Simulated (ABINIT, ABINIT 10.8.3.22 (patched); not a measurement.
## A GW run on MgO (Fm-3m) in ABINIT, with inputs changed

What do changed inputs do to GW on MgO (Fm-3m)?

Calculated with ABINIT 10.8.3.22 (patched build); PBEsol and many-body steps on it, plane waves.

Report form: the programs' logs are mostly left out.

## 1. Set-up

Symmetry: Fm-3m, No. 225, cubic system. The conventional cell has a = 4.194 Å, b = 4.194 Å, c = 4.194 Å, α = 90.00°, β = 90.00°, γ = 90.00°. Mg has 6 O at 2.10 Å nearest. O has 6 Mg at 2.10 Å nearest. Farther neighbours and most contacts between anions are not listed.

The cell and positions are those that the Materials Project relaxed with its own functionals (PBE, PBE+U or r2SCAN), kept fixed.

## 2. Screening, 4×4×4 mesh, 19 bands, screening to 108.8 eV

This step: ABINIT 10.8.3.22 (patched build); RPA screening on PBEsol, plane waves, norm-conserving pseudopotentials.

The RPA dielectric matrix is built and inverted for each q.

The input, run.abi:

```
acell 3*1.0 Angstrom
rprim 
  -0.000000000000 2.097001392700 2.097001392700
  2.097001392700 0.000000000000 2.097001392700
  2.097001392700 2.097001392700 0.000000000000
ntypat 2
znucl 12 8
natom 2
typat 1 2
xred 
  0.000000000000 0.000000000000 0.000000000000
  0.500000000000 0.500000000000 0.500000000000
pp_dirpath "pseudos"
pseudos "Mg.upf, O.upf"
ecut 38
ngkpt 4 4 4
nshiftk 1
shiftk 0 0 0
kptopt 1
chksymbreak 0
istwfk *1
occopt 1
irdwfk 1
optdriver 3
nband 19
ecuteps 4
inclvkb 2
awtr 1
symchi 1
indata_prefix "in"
outdata_prefix "out"
tmpdata_prefix "tmp"
```

Command:

```console
abinit run.abi > log
```

The job ended after 4.2 s (1 MPI rank of AMD EPYC 7R32 (Zen 2), shared host; peak memory 0.1 GiB).

Numbers from this step:

```yaml
eps_infinity_with_local_fields_on_this_mesh_along_the_program_s_q_direction: 3.237
the_same_without_local_fields: 3.427
plasma_frequency: 34.59 eV
plane_waves_in_the_screening_matrix: 59
```

Local fields lower ε∞ by 6 %. On a Γ-centred mesh this coarse the value itself is usually too large, while a short band sum pulls it down.

## 3. Base

The self-energy is evaluated for the states that the input lists, and the levels follow from it, in one-shot runs by the linearised quasiparticle equation.

This step: G0W0 on PBEsol, plane waves, norm-conserving pseudopotentials.

Changes to run.abi since step 2:

```diff
@@ -23,8 +23,15 @@
 irdwfk 1
-optdriver 3
+optdriver 4
 nband 19
+gwcalctyp 0
+ecutsigx 38
+symsigma 1
+nkptgw 1
+kptgw 
+  0.0000000000 0.0000000000 0.0000000000
+bdgw 
+  6 12
 ecuteps 4
-inclvkb 2
-awtr 1
-symchi 1
+irdscr 1
+ppmodel 1
 indata_prefix "in"
```

Command:

```console
abinit run.abi > log
```

The job ended after 2.4 s (1 MPI rank; peak memory 0.11 GiB).

This step gave:

```
G0W0 gap on the points computed              : 7.207 eV
starting gap on the mesh                     : 4.791 eV
k of the valence top                         : 0, 0, 0
k of the conduction bottom                   : 0, 0, 0
Z at the valence top                         : 0.807
Z at the conduction bottom                   : 0.854
least direct G0W0 gap on the computed points : 7.207 eV
```

The gap on the mesh goes from 4.79 eV to 7.21 eV, a correction of +2.42 eV.

## 4. Scissors in G

Changes to run.abi since step 3:

```diff
@@ -36,2 +36,3 @@
 ppmodel 1
+mbpt_sciss 1.0 eV
 indata_prefix "in"
```

Command:

```console
abinit run.abi > log
```

Run time: 2.4 s. Hardware: 1 MPI rank; peak memory 0.11 GiB.

This step gave:

* G0W0 gap on the points computed: 7.308 eV
* starting gap on the mesh: 4.791 eV
* k of the valence top: 0, 0, 0
* k of the conduction bottom: 0, 0, 0
* Z at the valence top: 0.808
* Z at the conduction bottom: 0.855
* least direct G0W0 gap on the computed points: 7.308 eV

## 5. Exchange cutoff

Changes to run.abi since step 4:

```diff
@@ -26,3 +26,3 @@
 gwcalctyp 0
-ecutsigx 38
+ecutsigx 11.4
 symsigma 1
@@ -36,3 +36,2 @@
 ppmodel 1
-mbpt_sciss 1.0 eV
 indata_prefix "in"
```

Command:

```console
abinit run.abi > log
```

The job ended after 2.3 s (1 MPI rank; peak memory 0.1 GiB).

Numbers from this step:

```yaml
g0w0_gap_on_the_points_computed: 7.141 eV
starting_gap_on_the_mesh: 4.791 eV
k_of_the_valence_top: 0, 0, 0
k_of_the_conduction_bottom: 0, 0, 0
z_at_the_valence_top: 0.807
z_at_the_conduction_bottom: 0.854
least_direct_g0w0_gap_on_the_computed_points: 7.141 eV
```

## 6. Broadening of the poles

Changes to run.abi since step 5:

```diff
@@ -26,3 +26,3 @@
 gwcalctyp 0
-ecutsigx 11.4
+ecutsigx 38
 symsigma 1
@@ -36,2 +36,3 @@
 ppmodel 1
+zcut 0.5 eV
 indata_prefix "in"
```

Command:

```console
abinit run.abi > log
```

It took 2.4 s on 1 MPI rank; peak memory 0.11 GiB.

This step gave:

| Item | Value |
| --- | --- |
| G0W0 gap on the points computed | 7.207 eV |
| starting gap on the mesh | 4.791 eV |
| k of the valence top | 0, 0, 0 |
| k of the conduction bottom | 0, 0, 0 |
| least direct G0W0 gap on the computed points | 7.207 eV |

Against G0W0 in ABINIT (4×4×4 mesh, 19 bands, screening to 108.8 eV, Godby-Needs plasmon pole), the gap moves by +0.000 eV.

## 7. Fewer bands in the self-energy

Changes to run.abi since step 6:

```diff
@@ -24,3 +24,3 @@
 optdriver 4
-nband 19
+nband 17
 gwcalctyp 0
@@ -36,3 +36,2 @@
 ppmodel 1
-zcut 0.5 eV
 indata_prefix "in"
```

Command:

```console
abinit run.abi > log
```

It took 2.4 s on 1 MPI rank; peak memory 0.11 GiB.

Numbers from this step:

```
G0W0 gap on the points computed              : 7.174 eV
starting gap on the mesh                     : 4.791 eV
k of the valence top                         : 0, 0, 0
k of the conduction bottom                   : 0, 0, 0
Z at the valence top                         : 0.808
Z at the conduction bottom                   : 0.855
least direct G0W0 gap on the computed points : 7.174 eV
```

## 8. Exchange cutoff of one hartree

Changes to run.abi since step 7:

```diff
@@ -24,5 +24,5 @@
 optdriver 4
-nband 17
+nband 19
 gwcalctyp 0
-ecutsigx 38
+ecutsigx 1
 symsigma 1
```

Command:

```console
abinit run.abi > log
```

Wall time 1.9 s (1 MPI rank); peak memory 0.09 GiB.

The run ended normally, though the input holds a fault or crude settings.

The fault put into this input: exchange cutoff of one hartree. It printed a gap of 5.32 eV, an artefact of the input.

## 9. Side by side

Times are wall times on 1 MPI rank of AMD EPYC 7R32 (Zen 2), shared host, good to a factor of about two. A run's time includes the screening step that it read.

```csv
run,mesh,bands,screening cutoff (eV),DFT gap (eV),gap on the mesh (eV),direct (eV),ε∞ used,time
base,4×4×4,19,108.8,4.791,7.207,7.207,3.24,6.6 s
scissors in G,4×4×4,19,108.8,4.791,7.308,7.308,3.24,6.6 s
exchange cutoff,4×4×4,19,108.8,4.791,7.141,7.141,3.24,6.5 s
broadening of the poles,4×4×4,19,108.8,4.791,7.207,7.207,3.24,6.6 s
fewer bands in the self-energy,4×4×4,17,108.8,4.791,7.174,7.174,3.24,6.6 s
```

## 10. Summary of results

| Quantity | Value |
| --- | --- |
| base | 7.207 eV |
| scissors in G | 7.308 eV |
| exchange cutoff | 7.141 eV |
| broadening of the poles | 7.207 eV |
| fewer bands in the self-energy | 7.174 eV |
| known limits | not at the basis limit; coarse k mesh |

Scissors in G: +0.101 eV against base (keys changed: mbpt_sciss). Exchange cutoff: −0.066 eV against base (keys changed: ecutsigx). Broadening of the poles: no change against base (keys changed: zcut). Fewer bands in the self-energy: −0.033 eV against base (keys changed: nband). Bands and cutoff are finite, so the gap is not at the basis limit. The miss can reach some tenths of an eV and take either sign; the mesh is an error of its own. In the G0W0 runs levels were corrected at 1 k point alone, so a gap called «on the mesh» is the least over those, and an edge elsewhere would be missed. The 4×4×4 mesh is coarse for this cell, which bears on the long-range parts of exchange and screening.

[Paths, hosts, dates, memory and timing lines, banners, echoed tables and standing remarks are left out of the program output.]

[Logs are printed without paths, hosts, clocks, repeated set-up lines and the standing remarks that a program may print on its own settings, such as how far it seeks lower states.]

[Runs of the session that timed out or met a known fault of the program may be left out.]

[Hosts, paths, dates, database ids (printed as entryN), source tags and the programs' standing remarks are cut or masked in the printed files.]

[G0W0 gaps are taken among the corrected bands and points alone; a level outside them can change the order at an edge.]

[Where the unnamed code stands beside ABINIT at settings called matched, ABINIT's density can come from a denser mesh and the files from another edition; pairs whose starting gaps differed by over 0.03 eV were left out, so agreement reads better than it is.]
